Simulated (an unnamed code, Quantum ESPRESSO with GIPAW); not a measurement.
**Solid-state NMR of P2O5 by GIPAW**

The task is to compute the NMR parameters of P2O5 site by site.

Main program and level: Quantum ESPRESSO with GIPAW 8.0dev (patched build); DFT, PBEsol, plane-wave PAW (pslibrary 1.0.0 recipes), scalar-relativistic, GIPAW; a patched development version of the program.

### 1. Set-up

The cell holds 14 atoms: 4 P and 10 O. Its edges and angles: a = 4.937 Å, b = 4.937 Å, c = 8.746 Å, α = 100.3°, β = 100.3°, γ = 111.6°.

The cell is a computed entry of the Materials Project; it need not be the form that is stable at ambient conditions.

This structure had its atoms relaxed beforehand (DFT, PBEsol, plane-wave PAW (pslibrary 1.0.0 recipes), Quantum ESPRESSO with GIPAW), starting from the database entry, since shieldings follow bond lengths closely.

### 2. The SCF step

The shielding is a linear response of the occupied states, which this run provides. It is converged far beyond what an energy needs, since the response uses the wavefunctions themselves. No empty states are asked for: the response is solved without them. The mesh has a spacing of 0.38 Å⁻¹ at most. The PAW files were made with ld1.x from the pslibrary 1.0.0 recipes, with GIPAW reconstruction switched on.

scf.in

```
&control
  calculation = 'scf'
  prefix = 'x'
  outdir = './tmp/'
  pseudo_dir = './'
/
&system
  ibrav = 0
  nat = 14
  ntyp = 2
  ecutwfc = 55
  ecutrho = 330
  nbnd = 40
/
&electrons
  conv_thr = 1.0d-10
  mixing_beta = 0.7
  electron_maxstep = 100
/
ATOMIC_SPECIES
  P 30.974 P.pbesol-n-kjpaw_psl.1.0.0-gipaw.UPF
  O 15.999 O.pbesol-n-kjpaw_psl.1.0.0-gipaw.UPF
CELL_PARAMETERS angstrom
  4.93704053 0.00000000 0.00000000
  -1.81786495 4.59017823 0.00000000
  -1.55958779 -2.29508912 8.29378500
ATOMIC_POSITIONS crystal
  P 0.85415235 0.00411961 0.15229450
  P 0.85501667 0.70195217 0.84770572
  P 0.25754072 0.60464021 0.65254988
  P 0.95184256 0.60198236 0.34809187
  O 0.03928123 0.87522643 0.26720680
  O 0.61237067 0.77257771 0.73197670
  O 0.13047149 0.79046545 0.76839291
  O 0.02238807 0.35845456 0.23304850
  O 0.24295929 0.74291292 0.50024677
  O 0.99365102 0.99165280 1.00044222
  O 0.52540359 0.85681878 0.11648696
  O 0.74248886 0.40822362 0.88257494
  O 0.11037865 0.27600835 0.61743636
  O 0.65858183 0.48969504 0.38351688
K_POINTS automatic
  4 4 2 1 1 1
```

Run with:

```bash
$ mpirun -np 4 pw.x -nk 4 -in scf.in > scf.out
```

What it wrote:

```text
WARNING: the lattice has more symmetry than the crystal and the k mesh, so points off the typed mesh were added and the sampling is not the one typed: set nosym = .true.

     bravais-lattice index     =            0
     lattice parameter (alat)  =       9.3297  a.u.
     unit-cell volume          =    1268.3690 (a.u.)^3
     number of atoms/cell      =           14
     number of atomic types    =            2
     number of electrons       =        80.00
     number of Kohn-Sham states=           40
     kinetic-energy cutoff     =      55.0000  Ry
     charge density cutoff     =     330.0000  Ry
     scf convergence threshold =      1.0E-10
     mixing beta               =       0.7000
     number of iterations used =            8  plain     mixing
     Exchange-correlation= SLA-PW-PSX-PSC
                           (   1   4  10   8   0   0   0)
[...]
P                 5.00    30.97400     P ( 1.00)
     O                 6.00    15.99900     O ( 1.00)

     No symmetry found
[...]
number of k points=    24
[...]
Dense  grid:   128385 G-vectors     FFT dimensions: (  54,  54,  96)

     Smooth grid:    69777 G-vectors     FFT dimensions: (  45,  45,  80)

     Check: negative core charge=   -0.000004

     Initial potential from superposition of free atoms

     starting charge      79.9994, renormalised to      80.0000
     Starting wfcs are   56 randomized atomic wfcs

     Self-consistent Calculation

     iteration #  1     ecut=    55.00 Ry     beta= 0.70
     Davidson diagonalization with overlap
     ethr =  1.00E-02,  avg # of iterations =  2.0

     total energy              =    -625.64963392 Ry
     estimated scf accuracy    <       5.01184532 Ry

     iteration #  2     ecut=    55.00 Ry     beta= 0.70
     Davidson diagonalization with overlap
     ethr =  6.26E-03,  avg # of iterations =  8.9

     total energy              =    -628.51367258 Ry
     estimated scf accuracy    <       4.52101128 Ry

     iteration #  3     ecut=    55.00 Ry     beta= 0.70
     Davidson diagonalization with overlap
     ethr =  5.65E-03,  avg # of iterations =  2.0

     total energy              =    -628.38922853 Ry
     estimated scf accuracy    <       1.33348999 Ry

[...]
total energy              =    -629.60076615 Ry
[...]
iteration # 40     ecut=    55.00 Ry     beta= 0.70
     Davidson diagonalization with overlap
     ethr =  1.33E-13,  avg # of iterations = 10.5

     total energy              =    -629.60076615 Ry
     estimated scf accuracy    <          8.7E-10 Ry

     iteration # 41     ecut=    55.00 Ry     beta= 0.70
     Davidson diagonalization with overlap
     ethr =  1.33E-13,  avg # of iterations =  6.4

     End of self-consistent calculation
     [one-electron energies left out]

!    total energy              =    -629.60076615 Ry
     total all-electron energy =     -4233.026502 Ry
     estimated scf accuracy    <          9.6E-11 Ry

     The total energy is the sum of the following terms:
     one-electron contribution =    -206.95539593 Ry
     hartree contribution      =     144.23995265 Ry
     xc contribution           =     -92.22441693 Ry
     ewald contribution        =    -219.68012607 Ry
     one-center paw contrib.   =    -254.98077987 Ry

     convergence has been achieved in  41 iterations
[...]
JOB DONE.
```

Run time: 4.4 min. Hardware: 4 MPI ranks of Arm Neoverse V2, shared host; peak memory 1.1 GiB.

It converged in 41 cycles to an estimated accuracy of 1e-10 Ry, on 24 irreducible k-points.

### 3. Shieldings

The job finds the current that a weak uniform field induces (applied as a long wave, q_gipaw) and the field that this current makes at each nucleus. On atoms with p or d valence electrons much of the paramagnetic part arises close to the nucleus, where the PAW partial waves rebuild the true states. pawproj makes the reconstruction use the PAW data sets' own projectors.

nmr.in

```
&inputgipaw
  job = 'nmr'
  prefix = 'x'
  tmp_dir = './tmp/'
  restart_mode = 'from_scratch'
  verbosity = 'low'
  q_gipaw = 0.01
  spline_ps = .true.
  conv_threshold = 1.0d-11
  use_nmr_macroscopic_shape = .false.
  pawproj(1) = .true.
  pawproj(2) = .true.
/
```

Run with:

```bash
$ mpirun -np 4 gipaw.x -in nmr.in > nmr.out
```

What it wrote:

```text
[banner, memory and clock lines left out]
[a note of our patched build left out]

     Parallelizing q-star over 1 images

     IMPORTANT: XC functional enforced from input :
     Exchange-correlation= PBESOL
                           (   1   4  10   8   0   0   0)
     Any further DFT definition will be discarded
     Please, verify this is what you really want

     Check: negative core charge=   -0.000004
[...]
alpha_pv=     43.8381 eV

     spline_ps is .false., expect some extrapolation errors

     q-space interpolation up to    66.00 Rydberg

     GIPAW job: nmr
     NMR macroscopic correction: no
[...]
Computing the magnetic susceptibility     isolve=0    ethr=  0.1000E-10
     Starting from scratch
     k-point #    1 of    24      pool #  1    cpu time:       1.1
[...]
End of magnetic susceptibility calculation

     f-sum rule (1st term):
           -76.2033          0.0048         -0.0000
             0.0048        -76.1987         -0.0000
            -0.0000         -0.0000        -76.2282

     f-sum rule (2nd term):
            -1.9359         -0.0064          0.0000
            -0.0064         -1.9415          0.0000
             0.0000          0.0000         -1.9153

     f-sum rule (should be   -78.1406):
           -78.1392         -0.0016         -0.0000
            -0.0016        -78.1402         -0.0000
            -0.0000         -0.0000        -78.1435

[... susceptibilities left out ...]
     Contributions to the NMR chemical shifts: -------------------------------

     Macroscopic shape contribution in ppm:                    0.00
             0.0000          0.0000          0.0000
             0.0000          0.0000          0.0000
             0.0000          0.0000          0.0000

     Core contribution in ppm:

     Atom  1  P   pos: (  0.804526 -0.066967  0.255841)  core sigma:         907.87
     Atom  2  P   pos: (  0.328765  0.258561  1.424070)  core sigma:         907.87
     Atom  3  P   pos: ( -0.171231  0.258808  1.096225)  core sigma:         907.87
     Atom  4  P   pos: (  0.620226  0.397871  0.584763)  core sigma:         907.87
     Atom  5  O   pos: ( -0.367395  0.689519  0.448883)  core sigma:         270.50
     Atom  6  O   pos: (  0.096672  0.378024  1.229655)  core sigma:         270.50
     Atom  7  O   pos: ( -0.403317  0.377726  1.290831)  core sigma:         270.50
     Atom  8  O   pos: ( -0.183217  0.224933  0.391501)  core sigma:         270.50
     Atom  9  O   pos: ( -0.188614  0.458168  0.840370)  core sigma:         270.50
     Atom 10  O   pos: (  0.312480  0.456905  1.680653)  core sigma:         270.50
     Atom 11  O   pos: (  0.173117  0.742470  0.195688)  core sigma:         270.50
     Atom 12  O   pos: (  0.313376 -0.030741  1.482647)  core sigma:         270.50
     Atom 13  O   pos: ( -0.186295 -0.030412  1.037238)  core sigma:         270.50
     Atom 14  O   pos: (  0.357120  0.277004  0.644274)  core sigma:         270.50

     Bare contribution in ppm:

     Atom  1  P   pos: (  0.804526 -0.066967  0.255841)  bare sigma:         -37.61
[...]
Atom  2  P   pos: (  0.328765  0.258561  1.424070)  bare sigma:         -37.63
[...]
Atom  3  P   pos: ( -0.171231  0.258808  1.096225)  bare sigma:         -37.64
[...]
Atom  4  P   pos: (  0.620226  0.397871  0.584763)  bare sigma:         -37.61
[...]
Atom  5  O   pos: ( -0.367395  0.689519  0.448883)  bare sigma:          31.49
[...]
Atom  6  O   pos: (  0.096672  0.378024  1.229655)  bare sigma:          31.33
[...]
Atom  7  O   pos: ( -0.403317  0.377726  1.290831)  bare sigma:          31.36
[...]
Atom  8  O   pos: ( -0.183217  0.224933  0.391501)  bare sigma:          31.42
[...]
Atom  9  O   pos: ( -0.188614  0.458168  0.840370)  bare sigma:          27.33
[...]
Atom 10  O   pos: (  0.312480  0.456905  1.680653)  bare sigma:          27.46
[...]
Atom 11  O   pos: (  0.173117  0.742470  0.195688)  bare sigma:          34.09
[...]
Atom 12  O   pos: (  0.313376 -0.030741  1.482647)  bare sigma:          33.99
[...]
Atom 13  O   pos: ( -0.186295 -0.030412  1.037238)  bare sigma:          34.01
[...]
Atom 14  O   pos: (  0.357120  0.277004  0.644274)  bare sigma:          34.06
[...]
Diamagnetic contribution in ppm:

     Atom  1  P   pos: (  0.804526 -0.066967  0.255841)  dia sigma:          -2.05
[...]
Atom  2  P   pos: (  0.328765  0.258561  1.424070)  dia sigma:          -2.05
[...]
Atom  3  P   pos: ( -0.171231  0.258808  1.096225)  dia sigma:          -2.05
[...]
Atom  4  P   pos: (  0.620226  0.397871  0.584763)  dia sigma:          -2.05
[...]
Atom  5  O   pos: ( -0.367395  0.689519  0.448883)  dia sigma:          18.28
[...]
Atom  6  O   pos: (  0.096672  0.378024  1.229655)  dia sigma:          18.26
[...]
Atom  7  O   pos: ( -0.403317  0.377726  1.290831)  dia sigma:          18.27
[...]
Atom 13  O   pos: ( -0.186295 -0.030412  1.037238)  para_oo sigma:          -5.56
[...]
Atom 14  O   pos: (  0.357120  0.277004  0.644274)  para_oo sigma:          -5.56
[...]
Paramagnetic US L_R Q_R contribution in ppm:

     Atom  1  P   pos: (  0.804526 -0.066967  0.255841)  para_lq sigma:          27.93
[...]
Atom  2  P   pos: (  0.328765  0.258561  1.424070)  para_lq sigma:          27.94
[...]
Atom  3  P   pos: ( -0.171231  0.258808  1.096225)  para_lq sigma:          27.94
[...]
Atom  4  P   pos: (  0.620226  0.397871  0.584763)  para_lq sigma:          27.93
[...]
Atom  5  O   pos: ( -0.367395  0.689519  0.448883)  para_lq sigma:        -207.02
[...]
Atom  6  O   pos: (  0.096672  0.378024  1.229655)  para_lq sigma:        -207.10
[...]
Atom  7  O   pos: ( -0.403317  0.377726  1.290831)  para_lq sigma:        -207.06
[...]
Atom  8  O   pos: ( -0.183217  0.224933  0.391501)  para_lq sigma:        -207.08
[...]
Atom  9  O   pos: ( -0.188614  0.458168  0.840370)  para_lq sigma:        -207.10
[...]
Atom 10  O   pos: (  0.312480  0.456905  1.680653)  para_lq sigma:        -207.06
[...]
Atom 11  O   pos: (  0.173117  0.742470  0.195688)  para_lq sigma:        -211.38
[...]
Atom 12  O   pos: (  0.313376 -0.030741  1.482647)  para_lq sigma:        -211.38
[...]
Atom 13  O   pos: ( -0.186295 -0.030412  1.037238)  para_lq sigma:        -211.38
[...]
Atom 14  O   pos: (  0.357120  0.277004  0.644274)  para_lq sigma:        -211.39
[...]
Total NMR chemical shifts in ppm: ---------------------------------------
     (adopting the Simpson convention for anisotropy and asymmetry)-----------

     Atom  1  P   pos: (  0.804526 -0.066967  0.255841)  Total sigma:         325.68
           456.6405         99.4720         46.8911
            93.5950        273.7306         24.6375
            52.5016         28.9705        246.6726

     P       1    anisotropy:    276.73    eta:    0.0545
[...]
Atom  2  P   pos: (  0.328765  0.258561  1.424070)  Total sigma:         325.51
           232.5262          4.9978         -5.5148
            10.7319        498.1016        -51.3327
            -8.1254        -57.8655        245.8918

     P       2    anisotropy:    276.31    eta:    0.0566
[...]
Atom  3  P   pos: ( -0.171231  0.258808  1.096225)  Total sigma:         325.36
           232.3815          4.7607          5.2363
            10.5044        497.8224         51.6622
             8.0658         58.2987        245.8680

     P       3    anisotropy:    276.33    eta:    0.0552
[...]
Atom  4  P   pos: (  0.620226  0.397871  0.584763)  Total sigma:         325.60
           456.5783         99.7658        -46.1930
            93.9794        273.7881        -24.7342
           -51.9863        -28.9155        246.4378

     P       4    anisotropy:    276.80    eta:    0.0569
[...]
Atom  5  O   pos: ( -0.367395  0.689519  0.448883)  Total sigma:         114.81
            92.7052        -17.2531         16.1924
           -22.1328        138.9909        -38.7381
            19.1364        -39.8927        112.7333

     O       5    anisotropy:     91.28    eta:    0.0884
[...]
Atom  6  O   pos: (  0.096672  0.378024  1.229655)  Total sigma:         114.25
           145.5892         -1.0536         41.5923
             3.6918         85.2316         -0.8891
            43.7995         -3.1666        111.9229

     O       6    anisotropy:     90.60    eta:    0.0892
[...]
Atom  7  O   pos: ( -0.403317  0.377726  1.290831)  Total sigma:         114.36
           145.7012         -0.9065        -41.5491
             3.9514         85.2009          0.8029
           -43.7649          3.0733        112.1874

     O       7    anisotropy:     90.62    eta:    0.0884
[...]
Atom  8  O   pos: ( -0.183217  0.224933  0.391501)  Total sigma:         114.61
            92.7463        -17.2935        -16.1774
           -22.0048        138.7710         38.7780
           -19.2508         39.8676        112.3012

     O       8    anisotropy:     91.19    eta:    0.0917
[...]
Atom  9  O   pos: ( -0.188614  0.458168  0.840370)  Total sigma:          99.65
            88.0253         -1.7652         40.5106
            -1.7136         86.4514        -27.2230
            34.0865        -22.8651        124.4584

     O       9    anisotropy:     83.14    eta:    0.4835
[...]
Atom 10  O   pos: (  0.312480  0.456905  1.680653)  Total sigma:         100.09
            88.5108         -1.6483        -40.3789
            -1.8238         86.7746         27.3175
           -33.9491         23.0620        124.9958

     O      10    anisotropy:     83.18    eta:    0.4812
[...]
Atom 11  O   pos: (  0.173117  0.742470  0.195688)  Total sigma:         119.18
           159.4185         22.5112         19.0870
            27.1116        105.6298         10.5106
            13.2000          6.2671         92.4867

     O      11    anisotropy:     80.99    eta:    0.1555
[...]
Atom 12  O   pos: (  0.313376 -0.030741  1.482647)  Total sigma:         118.86
            95.9100          1.7798         -2.7432
            -2.9659        168.5293        -21.0318
            -0.8319        -13.9231         92.1281

     O      12    anisotropy:     80.22    eta:    0.1583
[...]
Atom 13  O   pos: ( -0.186295 -0.030412  1.037238)  Total sigma:         118.92
            95.9869          1.9223          2.8903
            -2.8250        168.5399         21.0901
             0.9111         14.1392         92.2367

     O      13    anisotropy:     80.23    eta:    0.1601
[...]
Atom 14  O   pos: (  0.357120  0.277004  0.644274)  Total sigma:         119.08
           159.7459         22.4057        -18.7460
            26.9033        105.2963        -10.1613
           -12.8547         -6.0671         92.1958

     O      14    anisotropy:     81.04    eta:    0.1539
[...]
```

Run time: 28 min. Hardware: 4 MPI ranks; peak memory 0.57 GiB; 1.9 h of CPU time.

The f-sum rule is met to 0.0029 of 78.1 (0.004 %). Converged shieldings require that this miss be small, but a small miss does not prove them.

From the symmetric part of each tensor, with principal values σ11 ≤ σ22 ≤ σ33: σ_iso is their mean, the span is σ33 − σ11 and the skew 3(σ_iso − σ22)/span. (gipaw.x prints an anisotropy in another convention.)

| site | atom no. | atoms in cell | σ_iso (ppm) | span (ppm) | skew |
| --- | --- | --- | --- | --- | --- |
| P(1) | 1 | 1 | 325.7 | 281.8 | 0.93 |
| P(2) | 2 | 1 | 325.5 | 281.5 | 0.93 |
| P(3) | 3 | 1 | 325.4 | 281.4 | 0.93 |
| P(4) | 4 | 1 | 325.6 | 282.0 | 0.93 |
| O(1) | 5 | 1 | 114.8 | 94.0 | 0.89 |
| O(2) | 6 | 1 | 114.2 | 93.3 | 0.88 |
| O(3) | 7 | 1 | 114.4 | 93.3 | 0.89 |
| O(4) | 8 | 1 | 114.6 | 94.0 | 0.88 |
| O(5) | 9 | 1 | 99.6 | 96.5 | 0.44 |
| O(6) | 10 | 1 | 100.1 | 96.5 | 0.45 |
| O(7) | 11 | 1 | 119.2 | 85.2 | 0.80 |
| O(8) | 12 | 1 | 118.9 | 84.5 | 0.80 |
| O(9) | 13 | 1 | 118.9 | 84.5 | 0.80 |
| O(10) | 14 | 1 | 119.1 | 85.2 | 0.80 |

The macroscopic shape term is switched off. For a spherical sample the valence susceptibility of this run would add about 8 ppm to every site, a rough estimate, since the susceptibility converges slowly and lacks part of the PAW terms. Differences within the crystal don't depend on it, but shieldings of different compounds can't be compared to better than a few ppm without it.

In this run the largest span is that of P(4) (site symmetry 1), with principal values 228.1, 238.6 and 510.1 ppm. On O(7) the most shielded direction lies along its short bond to P: a field along the bond can't mix the bonding orbital with those across it, so the paramagnetic term is smallest there. On O(8) the most shielded direction lies 3° off its short bond to P: a field along the bond can't mix the bonding orbital with those across it, so the paramagnetic term is smallest there.

How the isotropic values are made up (ppm). The core part is that of the free atom's core; bare is the current of the smooth valence states; the last two are what the PAW spheres add to the diamagnetic and the paramagnetic current:

| site | core | bare | reconstruction, dia | reconstruction, para |
| --- | --- | --- | --- | --- |
| P(1) | 907.9 | -37.6 | -2.1 | -542.5 |
| P(2) | 907.9 | -37.6 | -2.1 | -542.7 |
| P(3) | 907.9 | -37.6 | -2.1 | -542.8 |
| P(4) | 907.9 | -37.6 | -2.1 | -542.6 |
| O(1) | 270.5 | 31.5 | 18.3 | -205.5 |
| O(2) | 270.5 | 31.3 | 18.3 | -205.8 |
| O(3) | 270.5 | 31.4 | 18.3 | -205.8 |
| O(4) | 270.5 | 31.4 | 18.3 | -205.6 |
| O(5) | 270.5 | 27.3 | 18.0 | -216.2 |
| O(6) | 270.5 | 27.5 | 18.0 | -215.9 |
| O(7) | 270.5 | 34.1 | 17.1 | -202.5 |
| O(8) | 270.5 | 34.0 | 17.1 | -202.8 |
| O(9) | 270.5 | 34.0 | 17.1 | -202.7 |
| O(10) | 270.5 | 34.1 | 17.1 | -202.6 |

[end of part 1 of 2]

[Banner, clock, file and message-heading lines were taken out of the pw.x and gipaw.x logs.]

[Logs are printed without paths, hosts, clocks, repeated set-up lines and the standing remarks that a program may print on its own settings, such as how far it seeks lower states.]

[Hosts, paths, dates, database ids (printed as entryN), source tags and the programs' standing remarks are cut or masked in the printed files.]

[Where no reference line passes its bar on scatter, no shift is given, so a measured shift of this compound may stand uncompared.]
